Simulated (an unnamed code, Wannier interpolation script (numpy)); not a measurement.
# Nb: Hall response at cheaper and tighter settings, part 2 of 2

Aim: repeat the whole chain for Nb with tighter settings, and see what each step buys.

unnamed code; PBE, plane waves, spinors with spin–orbit coupling; Wannier interpolation.

So far. Step 8 (SCF on spinors, the unnamed code): The run, held to time reversal, converged; its Fermi energy lies at 17.27 eV on this program's zero. Step 8 (SCF on spinors, the unnamed code): Against the run before, the free energy moves by 15 meV an atom.

The database entry behind the starting cell differs from later determinations by our own check (about 0.8 % long, hydrogen-cycled sample), so it need not match the best structure at ambient conditions.

## Step 9: Overlaps and projections

Level of this step: PBE plane-wave DFT on spinors with spin-orbit coupling, PAW potentials; Wannier functions (unnamed code).

The Wannier step is made anew for this run.

Trial orbitals: Nb 5s, Nb 5p and Nb 4d (18 spinor functions). The windows are counted from the Fermi energy of the run before: outer to 35.7 eV above it, frozen to 4.0 eV.

input.yaml

```yaml
crystal:
  lattice:
    - [-1.66395, 1.66395, 1.66395]
    - [1.66395, -1.66395, 1.66395]
    - [1.66395, 1.66395, -1.66395]
  atoms:
    - { symbol: Nb, position: [0.0, 0.0, 0.0] }
kpoints:
  mp_grid: { grid: [11, 11, 11] }
scf:
  occupations: { method: fermi_dirac, width: 0.05 }
  n_extra_bands: 15
  max_iter: 120
hamiltonian:
  xc: pbe
magnetization:
  noncollinear: true
  spin_orbit: true
checkpoint:
  read: ck
output:
  wannier:
    kmesh: [7, 7, 7]
    projections:
      - { species: Nb, l: s, shell: 5 }
      - { species: Nb, l: p, shell: 5 }
      - { species: Nb, l: d, shell: 4 }
    seedname: w
    disentanglement: { window: [11.29, 52.93], frozen_window: [11.29, 21.27] }
```

On the command line:

```bash
dft run input.yaml --threads 2 --pin off --max-ram 5120MiB --backend cpu --events-out ev --progress --plain --runs-dir out
```

Numbers of over 12 decimals in the logs are rounded to 6 here.

The program printed:

```text
[...]
Crystal: 1 atoms, lattice volume = 18.428 Å³
Basis set: ecut = 420 eV, 369 PW (Γ)
Bands: 28, of which v1, the nominal top of the filled ones, is band 13 counted from 1 (12 counted from 0)
Symmetry: 48 space group operations + 48 with time reversal
[...]
k-points: 56 of 1331
Projection manifold: j_resolved (fully-relativistic pseudo-atomic orbitals)
[...]
k-point 0: bands = [... 9 lower, 11.4445, 17.6398, 17.6398, 17.6398, 17.6398, 17.7500, 17.7500, 20.5169, ... 11 higher]
  k-point 1: bands = [... 9 lower, 11.7719, 17.4710, 17.4710, 17.6208, 17.6208, 18.0004, 18.0004, 20.2381, ... 11 higher]
  k-point 2: bands = [... 9 lower, 12.6294, 16.9938, 16.9938, 17.3674, 17.3674, 18.9096, 18.9096, 19.9325, ... 11 higher]
  k-point 55: bands = [... 9 lower, 13.8054, 13.8558, 13.8558, 22.0984, 22.0984, 22.2251, 22.2251, 22.6173, ... 11 higher]
[key lines of the parts left out:]
SCF converged after 2 iterations
Magnetization: |M| = 0.0000 μB,  M = (+0.0000, +0.0000, +0.0000) μB
Free energy (F): -4553.281451 eV
Fermi energy:    17.272989 eV
```

It took 14 s on 2 threads of Arm Neoverse V2, shared host; peak memory 0.89 GiB; 24 s of CPU time.

The run wrote the overlaps, projections and energies for the next step.

## Step 10: Berry-phase sums

The script again builds its own model from the overlaps and sums it.

berry.in

```
seed = w
model = projections
fermi_energy = 17.27299
temperature = 100
threads = 2
electrons = 5
meshes = 35 35 35  70 70 70  105 105 105
reduce_mesh = true
outer_window = 11.29 51.71
frozen_window = 11.29 21.27
subspace_iterations = 15
spread_steps = 150
start = atomic
broadening = 0.1
bands_file = bands.tsv
path = 0 0 0  0.5 -0.5 0.5  0 0 0.5  0 0 0  0.25 0.25 0.25  0.5 -0.5 0.5
check_window = 1.5
```

On the command line:

```bash
python berry.py berry.in
```

The program printed:

```text
Wannier interpolation of Berry-phase quantities

 bands 44, functions 18, k-points 343 (7 7 7), neighbours 12
 states in the outer window: 30 to 34; frozen: 4 to 12
 subspace: Omega_I = 19.6337 A^2 after 15 iterations; least singular value of the projections 3.43e-02; spread descent 16 steps; share on the trial orbitals 0.9871
 total spread 32.0074 A^2
   n      centre (A)                     spread (A^2)
   1    0.0000    0.0000    0.0000     2.2562
   2    0.0000    0.0000    0.0000     2.2562
   3    0.0000    0.0000    0.0000     2.7259
   4    0.0000    0.0000    0.0000     2.7259
   5    0.0000    0.0000    0.0000     2.7259
   6    0.0000    0.0000    0.0000     2.7259
[...]
sums are averaged over 96 operations of the point group (48 with time reversal)
 Fermi level of the model for 5 electrons at 100 K: 17.2960 eV (+23 meV from the typed one)

 bands on the path within 1.5 eV of the Fermi level: miss against the run's own, r.m.s. 14.1 meV, largest 58 meV (524 levels)
 model ready after 9 s

 anomalous Hall conductivity at the Fermi level (S/cm)
   mesh            T = 0: yz          zx          xy    |  T: yz          zx          xy       seconds   points summed
   35   35   35          0.0         0.0         0.0  |         0.0         0.0         0.0       9.7     42875
   70   70   70          0.0         0.0         0.0  |         0.0         0.0         0.0       3.8     16121
  105  105  105          0.0         0.0         0.0  |         0.0         0.0         0.0       9.3     41160
 mesh 35 35 35: spin Hall z:xy x:yz y:zx     -73.6     -73.6     -73.6; orbital    4167.2    4167.2    4167.2; Nernst   0.000   0.000   0.000
 mesh 70 70 70: spin Hall z:xy x:yz y:zx     -70.5     -70.5     -70.5; orbital    4171.3    4171.3    4171.3; Nernst   0.000   0.000   0.000
 mesh 105 105 105: spin Hall z:xy x:yz y:zx     -73.6     -73.6     -73.6; orbital    4167.3    4167.3    4167.3; Nernst   0.000   0.000   0.000
 largest part removed by the averaging on the shifted mesh 35 35 35 (noise of model and mesh): ahc 0, shc 15, ohc 74

 at the Fermi level, T = 100 K: states below 4.999, density of states 1.524 /eV a cell
[...]
plasma energies xx yy zz (eV):    8.821    8.821    8.821
[...]
spin Hall conductivity ((hbar/e) S/cm); rows current, columns field
   x         0.0        0.0        0.0
             0.0        0.0      -73.6
             0.0       73.6        0.0
   y         0.0        0.0       73.6
             0.0        0.0        0.0
           -73.6        0.0        0.0
   z         0.0      -73.6        0.0
            73.6        0.0        0.0
             0.0        0.0        0.0
 orbital (atom-centred) Hall conductivity ((hbar/e) S/cm); rows current, columns field
   x         0.0        0.0        0.0
             0.0        0.0     4167.3
             0.0    -4167.3        0.0
   y         0.0        0.0    -4167.3
             0.0        0.0        0.0
          4167.3        0.0        0.0
   z         0.0     4167.3        0.0
         -4167.3        0.0        0.0
             0.0        0.0        0.0
[...]
done after 32 s
```

The job ended after 32 s (2 threads; peak memory 0.64 GiB).

Counting electrons on the dense mesh moves the Fermi energy by +23 meV from the typed one; the mesh and smearing of the self-consistent run and the miss of the model all enter. All sums of the script use the moved value.

The model follows the run's bands within 1.5 eV of the Fermi energy to 14 meV r.m.s. and 58 meV at worst, inside the 50 and 400 meV that were set as limits.

On the meshes from coarse to fine the spin Hall component z:xy at 100 K reads -74, -70 and -74 (hbar/e) S/cm. The last step changes it by about 4 %.

## Step 11: The runs together

| run | spin Hall conductivity ((hbar/e) S/cm) | miss along the path near the Fermi energy, r.m.s. (eV) | core-minutes |
| --- | --- | --- | --- |
| 420 eV, SCF 9×9×9, Wannier 6×6×6 | -74 | 0.0133 | 1.5 |
| 420 eV, SCF 11×11×11, Wannier 7×7×7 | -74 | 0.0141 | 1.7 |

The runs together, line z:xy. Table of spin Hall conductivity, z:xy by shift of the Fermi energy, zero at the neutral filling; values in (hbar/e) S/cm:

| shift of the Fermi energy (eV) | 420 eV, SCF 9×9×9, Wannier 6×6×6 | 420 eV, SCF 11×11×11, Wannier 7×7×7 |
| --- | --- | --- |
| -1.50 | 477 | 438 |
| -1.40 | 229 | 333 |
| -1.35 | 140 | 188 |
| -1.25 | -9.3 | 10.3 |
| -1.20 | -46 | -53.4 |
| -1.10 | -113 | -113 |
| -1.00 | -196 | -216 |
| -0.95 | -259 | -253 |
| -0.85 | -366 | -320 |
| -0.75 | -423 | -424 |
| -0.70 | -362 | -374 |
| -0.60 | -300 | -321 |
| -0.55 | -492 | -481 |
| -0.45 | -513 | -555 |
| -0.35 | -198 | -191 |
| -0.30 | -152 | -139 |
| -0.20 | -94.8 | -88 |
| -0.10 | -75.1 | -71.4 |
| -0.05 | -71.3 | -71 |
| 0.00 | -74.3 | -73.6 |
| 0.05 | -82 | -80.3 |
| 0.10 | -95.5 | -94.3 |
| 0.20 | -167 | -160 |
| 0.30 | -301 | -295 |
| 0.35 | -292 | -304 |
| 0.45 | -360 | -357 |
| 0.55 | -395 | -396 |
| 0.60 | -381 | -386 |
| 0.70 | -352 | -357 |
| 0.75 | -339 | -347 |
| 0.85 | -322 | -329 |
| 0.95 | -310 | -315 |
| 1.00 | -307 | -308 |
| 1.10 | -297 | -298 |
| 1.20 | -280 | -282 |
| 1.25 | -272 | -275 |
| 1.35 | -266 | -265 |
| 1.40 | -263 | -261 |
| 1.50 | -257 | -257 |

## Step 12: What came out

| Item | Value |
| --- | --- |
| spin Hall conductivity z:xy, 420 eV, SCF 9×9×9, Wannier 6×6×6 | -74 (hbar/e) S/cm |
| spin Hall conductivity z:xy, 420 eV, SCF 11×11×11, Wannier 7×7×7 | -74 (hbar/e) S/cm |

In words: Runs whose values don't stand are left out. From the first to the last of the runs compared the spin Hall conductivity goes from -74 to -74 (hbar/e) S/cm, at 1.1 times the cost; the last two runs differ by about 0, less than the last mesh step of their own sums (3.1), so at the Fermi energy no effect of these settings is shown. Only the intrinsic part is computed; wherever there are carriers, scattering adds side-jump and skew parts of either sign.

[Logs and program files are shortened in this print: banners, set-up blocks, solver, clock and traceback lines can be left out without a mark of their own.]

[Logs are printed without paths, hosts, clocks, repeated set-up lines and the standing remarks that a program may print on its own settings, such as how far it seeks lower states.]

[Hosts, paths, dates, database ids (printed as entryN), source tags and the programs' standing remarks are cut or masked in the printed files.]

[Where a cell is said to come from a database of computed structures, the database is the Materials Project.]

[Lattice constants of own cells that a recipe calls measured were typed without a cited source.]
